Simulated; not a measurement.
# ZnSe (F-43m): V_Se, q = +1, part 2 of 2

Aim: the structure, spin and electronic states of V_Se in ZnSe (F-43m) with charge +1. The model is a cell of 54 host atoms with 1 Se taken out.

Plane-wave PAW DFT, r2SCAN and PBEsol; relaxation and single points of a defect supercell at fixed charge in a uniform background.

So far: The starting structure; Relaxing the atoms, r2SCAN.

## 3. Single point on the relaxed structure

Level of this step: plane-wave PAW DFT, r2SCAN; single point of a charged defect supercell on the structure relaxed with r2SCAN; PAW set soft_1.

The relaxed structure is kept and the sampling changed to a 2×2×2 shifted mesh. This run also reports how far each state near the gap is spread, and the spin density at the nuclei.

The sampling is now a 2×2×2 shifted mesh.

qp1_M1.point/input.yaml reads:

```yaml
crystal:
  checkpoint: "../qp1_M1.relax.run"
  host: checkpoint
total_charge: 1
basis:
  ecutwfc: 500
  xc_grid: 2
hamiltonian:
  xc: r2scan
  pseudopotentials: { kind: paw, paw: { folder: soft_1 } }
kpoints:
  mp_grid: { grid: [2, 2, 2], shift: [0.5, 0.5, 0.5] }
magnetization:
  spin_polarized: true
  initial_magnetization: 1
  spin_locking: { lock_magnetization: hard }
scf:
  occupations: { method: fermi_dirac, width: 0.01 }
  max_iter: 100
output:
  forces: true
  eigenvalues: true
  charged_corrections:
    epsilon: 7.48
    static_epsilon: 10.54
    defect_position: [0.416667, 0.416667, 0.416667]
  eigenstates: { localisation: true }
  populations: true
  efg: {}
checkpoint:
  read: "../qp1_M1.relax.run"
  write: "../qp1_M1.point.run"
  compress: false
  write_wavefunctions: false
  write_every: 100000
```

Run with:

```
$ dft run input.yaml --threads 6 --pin off --max-ram 37683MiB --backend cuda --events-out ev --progress --plain --runs-dir out
```

Numbers of over 12 decimals in the logs are rounded to 6 here.

What it wrote:

```text
[...]
crystal.checkpoint: the structure is that of <dir>, a `relax` run, at its step 7: its result, under r2scan at a charge of 1 e; 53 atoms read, 0 with a starting moment; crystal.structure_sha256 for this input is
[...]
concurrent solve slots: 4 of 6 are kept, ahead of what memory takes: no pass of the eigensolver takes more rounds on 4
[...]
GPU FFT provider: cuFFT
GPU libraries: cuBLAS 13.8.2, cuFFT 12.4.0, cuSOLVER 12.3.4
Crystal: 53 atoms, lattice volume = 1227.092 Å³
Basis set: ecut = 500 eV, 30923 PW (Γ), exchange–correlation on 180×180×180 points (8 copies of the dense FFT grid, shifted against one another)
Bands: 444, of which v1, the nominal top of the filled ones, is band 370 counted from 1 (369 counted from 0)
Symmetry: 1 space group operations
[...]
k-points: 4 of 8 (time reversal used)
[...]
Stability of the state it starts from, as read at its close in the collinear treatment: not read, because the mixer in use, unlike msr1, does not test its closes by its own steps (another_mixer); its run was given moments
Starting moments: Σ|m| = 1 μB on 53 of 53 sites; this step starts from the density that it was given
[...]
GPU buffer pool allocated for 729000 grid points (all kernels)
[...]
SCF iter  12: F=-232273.583907 eV  HF=-232273.583907 eV  |F-HF|=4.89e-9  |Δ(HF+E_count)|=   4.62e-8  Δρ=9.78e-7 (↑9.72e-7 ↓9.78e-7)  dr2=3.62e-8  dr2_τ=6.15e-11  dr2_m=3.74e-10  M=1.000 μB ∫|m|=1.056 μB  ethr=1.35e-11  ⟨swp⟩=4.5  Hψ=11756  notcnv=0
SCF 1 converged in 12 iterations: F = -232273.583907 eV  dr2 = 3.62e-8
[...]
this state was not tested for a lower state beside it, because the mixer in use, unlike msr1, does not test its closes by its own steps (another_mixer; see scf.mixing.algorithm and scf.lower_state_search)
SCF converged after 12 iterations
Magnetization: 1.0000 μB (370.0000 up, 369.0000 down)
Absolute magnetization: 1.0629 μB (∫|ρ↑−ρ↓|, with the PAW one-centre terms)
[...]
Per-site moments (μB) at R_I (Å): [(3.4529265998681084e-6, 1.005995), (0.00046964, 1.005995), (0.00496382, 1.008374), [... 50 left out ...]
Free energy (F): -232273.583907 eV
[...]
Internal energy: -232273.583907 eV  (E = F + TS)
E sigma→0 (E₀):  -232273.583907 eV
Fermi energy:    7.527670 (↑ 7.976424, ↓ 6.761392) eV
[...]
--- Forces (eV/Å), atoms counted from 1 ---
  atom   1  Zn    -0.03222150    -0.03301872    -0.03144047
  atom   2  Se     0.02366582     0.02390969     0.02341101
  [... 9 atoms left out ...]
  atom  12  Se     0.04564052    -0.02330195     0.00683854
  [... 3 atoms left out ...]
  atom  16  Se     0.04664784     0.00545664    -0.02260768
  [... 7 atoms left out ...]
  atom  24  Se    -0.02427157     0.04652597     0.00754370
  [... 2 atoms left out ...]
  atom  27  Zn     0.04282051     0.04111253     0.04102486
  atom  28  Zn    -0.03478700    -0.03732750     0.02530509
  [... 2 atoms left out ...]
  atom  31  Se    -0.02324863     0.00647903     0.04697153
  atom  32  Zn    -0.03695600     0.02709737    -0.03791100
  [... 6 atoms left out ...]
  atom  39  Se     0.01004270     0.04388593    -0.02272048
  [... 3 atoms left out ...]
  atom  43  Se     0.01008939    -0.02240851     0.04472791
  atom  44  Zn     0.02273199    -0.03132226    -0.03150681
  [... 9 atoms left out ...]
  max |Σ_I F_I| component: 2.51e-4 eV/Å
--- PAW observables at the nuclei: V_zz in 10²¹ V/m², potentials from the cell's mean, atoms counted from 1 ---
  [... 22 lines on atoms farther from the defect left out ...]
  atom  12  Se V_zz =    +3.391133   η = 0.2871   by run symmetry: allowed
            electrostatic potential = -4709.595079 V   contact ρ = 269612.063356 e/Å³   contact ρ_s (e/Å³): all electrons +0.471852, valence +0.440974
  [... 6 lines on atoms farther from the defect left out ...]
  atom  16  Se V_zz =    +3.386564   η = 0.2780   by run symmetry: allowed
[...]
atom  24  Se V_zz =    +3.423309   η = 0.2726   by run symmetry: allowed
[...]
atom  27  Zn V_zz =   +12.161155   η = 0.0007   by run symmetry: allowed
[...]
atom  28  Zn V_zz =    +9.491823   η = 0.0415   by run symmetry: allowed
[...]
atom  31  Se V_zz =    +3.404409   η = 0.2684   by run symmetry: allowed
[...]
atom  32  Zn V_zz =    +9.393488   η = 0.0416   by run symmetry: allowed
[...]
atom  39  Se V_zz =    +3.436239   η = 0.2888   by run symmetry: allowed
[...]
atom  43  Se V_zz =    +3.427972   η = 0.2927   by run symmetry: allowed
[...]
atom  44  Zn V_zz =    +9.724064   η = 0.0384   by run symmetry: allowed
[...]
--- Charged-cell corrections in eV (Makov–Payne, q = +1.000 e, ε = 7.480 of the electrons, 10.540 with the ions) ---
[...]
E_corr1          = +0.259677  (monopole, q²α_M/2εL)
  F Makov-Payne    = n/a  (the rows are of the electrons' constant alone; dft place-levels tells what screens the charge)
[...]
--- Band table (eV; the first three rows and the last of 8) ---
[...]
[... further k-points left out ...]
--- Löwdin populations: 53 sites ---
  site symbol       q [e]    m [muB]
     0     Zn     10.7020    -0.0000
     1     Se     17.0995     0.0019
  [... 9 atoms left out ...]
    11     Se     17.0902     0.0171
  [... 3 atoms left out ...]
    15     Se     17.0903     0.0174
  [... 7 atoms left out ...]
    23     Se     17.0903     0.0170
  [... 2 atoms left out ...]
    26     Zn     10.7768     0.0509
    27     Zn     10.8199     0.1103
  [... 2 atoms left out ...]
    30     Se     17.0903     0.0173
    31     Zn     10.8217     0.1129
  [... 6 atoms left out ...]
    38     Se     17.0901     0.0163
  [... 3 atoms left out ...]
    42     Se     17.0900     0.0164
    43     Zn     10.8156     0.1043
  [... 9 atoms left out ...]
  spilling = 0.006952 (of n_electrons = 739.000000)
```

Wall time 29 s (1 × NVIDIA H100 80GB HBM3 with 6 threads of AMD EPYC 7R13 (Zen 3), shared host); peak memory 3.7 GiB; 2.2 min of CPU time.

Under r2SCAN at a 2×2×2 shifted mesh the largest force component on this structure is 0.06 eV/Å.

From eigenstates.tsv, first k-point; energies on the run's zero. The participation number counts the atoms that a state is spread over, of 53; bands count from 0.

| spin | band | energy (eV) | occupation | participation | largest share on | share |
| --- | --- | --- | --- | --- | --- | --- |
| down | 363 | 5.290 | 1.00 | 36.2 | Se2 | 0.05 |
| down | 364 | 5.309 | 1.00 | 37.8 | Se16 | 0.04 |
| down | 365 | 5.473 | 1.00 | 39.1 | Se2 | 0.04 |
| down | 366 | 5.473 | 1.00 | 39.1 | Se2 | 0.04 |
| down | 367 | 5.872 | 1.00 | 35.9 | Se18 | 0.04 |
| down | 368 | 5.872 | 1.00 | 35.9 | Se18 | 0.04 |
| down | 369 | 7.644 | 0.00 | 12.6 | Zn32 | 0.15 |
| down | 370 | 8.625 | 0.00 | 45.6 | Zn27 | 0.04 |
| down | 371 | 9.126 | 0.00 | 27.4 | Zn27 | 0.13 |
| down | 372 | 9.233 | 0.00 | 33.0 | Zn27 | 0.08 |
| down | 373 | 9.466 | 0.00 | 20.5 | Zn44 | 0.16 |
| up | 364 | 5.301 | 1.00 | 37.8 | Se31 | 0.04 |
| up | 365 | 5.466 | 1.00 | 39.0 | Se2 | 0.04 |
| up | 366 | 5.466 | 1.00 | 39.0 | Se2 | 0.04 |
| up | 367 | 5.865 | 1.00 | 35.6 | Se18 | 0.04 |
| up | 368 | 5.866 | 1.00 | 35.6 | Se18 | 0.04 |
| up | 369 | 6.986 | 1.00 | 9.8 | Zn32 | 0.17 |
| up | 370 | 8.541 | 0.00 | 46.7 | Zn27 | 0.05 |
| up | 371 | 9.063 | 0.00 | 17.2 | Zn27 | 0.20 |
| up | 372 | 9.194 | 0.00 | 40.2 | Zn27 | 0.06 |
| up | 373 | 9.283 | 0.00 | 10.8 | Zn32 | 0.23 |
| up | 374 | 9.291 | 0.00 | 10.9 | Zn44 | 0.25 |

Under r2SCAN at the first k-point of a 2×2×2 shifted mesh, the highest filled state is spin up, spread over 10 of 53 atoms, and the lowest empty one, 0.66 eV above it, is spin down, spread over 13 of 53 atoms.

Valence electrons by atom (Löwdin), nearest atoms first, with the excess over far atoms of the same element, which can also hold differences between inequivalent host sites (the log counts sites from 0):

| atom | distance from the centre (Å) | electrons | excess |
| --- | --- | --- | --- |
| Zn32 | 2.61 | 10.822 | 0.116 |
| Zn28 | 2.61 | 10.820 | 0.114 |
| Zn44 | 2.63 | 10.816 | 0.110 |
| Zn27 | 2.81 | 10.777 | 0.071 |
| Se24 | 3.99 | 17.090 | -0.008 |
| Se39 | 3.99 | 17.090 | -0.008 |
| Se12 | 3.99 | 17.090 | -0.008 |
| Se31 | 4.00 | 17.090 | -0.008 |

The atoms' spheres hold 0.26 of the 1 μB, none over 0.04 μB.

Isotropic hyperfine couplings from the contact spin densities (Fermi contact term with core polarisation, no dipolar part), the largest:

| atom | isotope | distance from the centre (Å) | contact spin density (e/Å³) | A (MHz) |
| --- | --- | --- | --- | --- |
| Zn32 | 67Zn | 2.61 | 2.32 | 96.4 |
| Zn28 | 67Zn | 2.61 | 2.25 | 93.3 |
| Zn44 | 67Zn | 2.63 | 2.08 | 86.4 |
| Se33 | 77Se | 4.01 | 0.540 | 68.5 |
| Se29 | 77Se | 4.01 | 0.532 | 67.5 |
| Se45 | 77Se | 4.01 | 0.514 | 65.2 |
| Se16 | 77Se | 4.00 | 0.478 | 60.7 |
| Se31 | 77Se | 4.00 | 0.476 | 60.5 |
| Se12 | 77Se | 3.99 | 0.472 | 59.9 |
| Se24 | 77Se | 3.99 | 0.470 | 59.6 |

## 4. Single point on the relaxed structure, PBEsol

PBEsol on the same structure is run to see how far the result rests on the functional, though not on the errors that semilocal functionals share. This run also reports how far each state near the gap is spread, and the spin density at the nuclei.

qp1_M1.pbesol/input.yaml, as its differences from qp1_M1.point/input.yaml of step 3:

```diff
@@ -5,7 +5,7 @@
 basis:
-  ecutwfc: 500
+  ecutwfc: 420
   xc_grid: 2
 hamiltonian:
-  xc: r2scan
-  pseudopotentials: { kind: paw, paw: { folder: soft_1 } }
+  xc: pbesol
+  pseudopotentials: { kind: paw, paw: { folder: soft_1 }, xc_functional: pbe }
 kpoints:
@@ -30,4 +30,3 @@
 checkpoint:
-  read: "../qp1_M1.relax.run"
-  write: "../qp1_M1.point.run"
+  write: "../qp1_M1.pbesol.run"
   compress: false
```

What it wrote:

```text
[...]
GPU FFT provider: cuFFT
GPU libraries: cuBLAS 13.8.2, cuFFT 12.4.0, cuSOLVER 12.3.4
Crystal: 53 atoms, lattice volume = 1227.092 Å³
Basis set: ecut = 420 eV, 23973 PW (Γ), exchange–correlation on 162×162×162 points (8 copies of the dense FFT grid, shifted against one another)
Bands: 444, of which v1, the nominal top of the filled ones, is band 370 counted from 1 (369 counted from 0)
Symmetry: 1 space group operations
[...]
k-points: 4 of 8 (time reversal used)
[...]
Starting moments: Σ|m| = 1 μB on 53 of 53 sites
[...]
GPU buffer pool allocated for 531441 grid points (all kernels)
[...]
SCF iter   1: F=—  HF=-229663.189545 eV  |F-HF|=—  |Δ(HF+E_count)|=         —  Δρ=3.22e-2 (↑3.07e-2 ↓3.22e-2)  dr2=3.02e1  dr2_m=4.67e-2  M=1.000 μB ∫|m|=1.009 μB  β_m=0.30  ethr=3.10e-3  ⟨swp⟩=5.1  Hψ=13446  notcnv=0  defer=329
[...]
E_corr1          = +0.259677  (monopole, q²α_M/2εL)
[...]
--- Band table (eV; the first three rows and the last of 8) ---
[...]
[... further k-points left out ...]
--- Löwdin populations: 53 sites ---
  site symbol       q [e]    m [muB]
     0     Zn     10.7427     0.0000
     1     Se     17.0421     0.0024
[...]
11     Se     17.0332     0.0188
[...]
15     Se     17.0333     0.0191
[...]
23     Se     17.0333     0.0188
[...]
26     Zn     10.8197     0.0543
    27     Zn     10.8596     0.1041
  [... 2 atoms left out ...]
    30     Se     17.0333     0.0190
    31     Zn     10.8613     0.1063
  [... 6 atoms left out ...]
    38     Se     17.0331     0.0181
  [... 3 atoms left out ...]
    42     Se     17.0331     0.0181
    43     Zn     10.8558     0.0990
  [... 9 atoms left out ...]
  spilling = 0.007455 (of n_electrons = 739.000000)
[key lines of the parts left out:]
SCF converged after 12 iterations
Magnetization: 1.0000 μB (370.0000 up, 369.0000 down)
Free energy (F): -229653.415662 eV
Fermi energy:    7.450544 (↑ 7.821273, ↓ 6.738953) eV
```

Run time: 20 s. Hardware: 1 × NVIDIA H100 80GB HBM3 with 6 threads; peak memory 3.1 GiB; 92 s of CPU time.

Under PBEsol at a 2×2×2 shifted mesh the largest force component on this structure is 0.07 eV/Å.

The atoms' spheres hold 0.26 of the 1 μB, none over 0.03 μB.

Contact couplings A = (2/3) μ0 ge μB gN μN ρs / (2S h), for each element's most abundant magnetic isotope:

| atom | isotope | distance from the centre (Å) | contact spin density (e/Å³) | A (MHz) |
| --- | --- | --- | --- | --- |
| Zn32 | 67Zn | 2.61 | 2.20 | 91.2 |
| Zn28 | 67Zn | 2.61 | 2.13 | 88.6 |
| Zn44 | 67Zn | 2.63 | 1.99 | 82.7 |
| Se33 | 77Se | 4.01 | 0.577 | 73.2 |
| Se29 | 77Se | 4.01 | 0.570 | 72.3 |

From the caveats of place-levels on the r2SCAN run of this state at a 2×2×2 shifted mesh, each cut to its opening words:

- charge +1 (1 μB): flagged: stability check not made

## 5. What came out

```yaml
charge: +1
total_moment: 1.00 μB, locked in the input
energy_gained_in_the_first_finished_relaxation_of_this_state_as_set_up: 0.70 eV, from the randomly displaced start
largest_displacement_from_the_ideal_sites_r2scan: 0.35 Å
atoms_nearest_to_the_centre_r2scan: Zn 2.61, Zn 2.61, Zn 2.63, Zn 2.81, Se 3.99, Se 3.99, Se 3.99, Se 4.00, Se 4.00, Se 4.00, Se 4.01, Se 4.01, Se 4.01, Se 4.02 Å
highest_filled_state_at_the_first_k_point_r2scan_2x2x2_shifted_mesh: spin up, spread over 10 of 53 atoms
lowest_empty_state_at_the_first_k_point_r2scan_2x2x2_shifted_mesh: 0.66 eV above it, spin down, spread over 13 of 53 atoms
largest_contact_hyperfine_coupling_r2scan_2x2x2_shifted_mesh: 96 MHz (67Zn, Zn32)
states_at_the_filling_edge_pbesol_2x2x2_shifted_mesh: highest filled above lowest empty
```

What this shows: At charge +1 the cell relaxes by 0.70 eV from its start (a figure that depends in part on that start) in its first finished relaxation; after the last one (r2SCAN) atoms stand up to 0.35 Å from the ideal sites; at the first k-point (r2SCAN, 2×2×2 shifted mesh) the highest filled state is spread over 10 of 53 atoms and the lowest empty one lies 0.66 eV above it. place-levels (r2SCAN) holds charge +1 at 1 μB, and puts (+2/+1) at 1.53 eV (no change of the lowest state) and (+1/0) at 0.74 eV (no change of the lowest state) above the valence top, with a gap of 1.86 eV. The energy fell by 0.699 eV from the randomly displaced start; against the sites as typed, Zn27 ends farthest off, by 0.35 Å, once the mean shift is taken out. Against a neutral run at the same places, place-levels reads the difference in charge as narrow (0.53 Å where it is widest against the cell, wide from 1.70 Å); the carrier so read can be that of either run. Under PBEsol at a 2×2×2 shifted mesh, the highest filled level lies above the lowest empty one, over k-points or spin channels, under a smearing of 0.01 eV. Limits (r2SCAN results): r2SCAN makes the gap too small and tends to spread out bound carriers.

[Logs are printed without paths, hosts, clocks, repeated set-up lines and the standing remarks that a program may print on its own settings, such as how far it seeks lower states.]

[Hosts, paths, dates, database ids (printed as entryN), source tags and the programs' standing remarks are cut or masked in the printed files.]

[A defect's name tells the site on which it was built; relaxed atoms can leave that site.]

[For some hosts the program warned that the k-mesh of the response run may be too coarse for force constants and the static dielectric constant; such warnings are not shown here.]
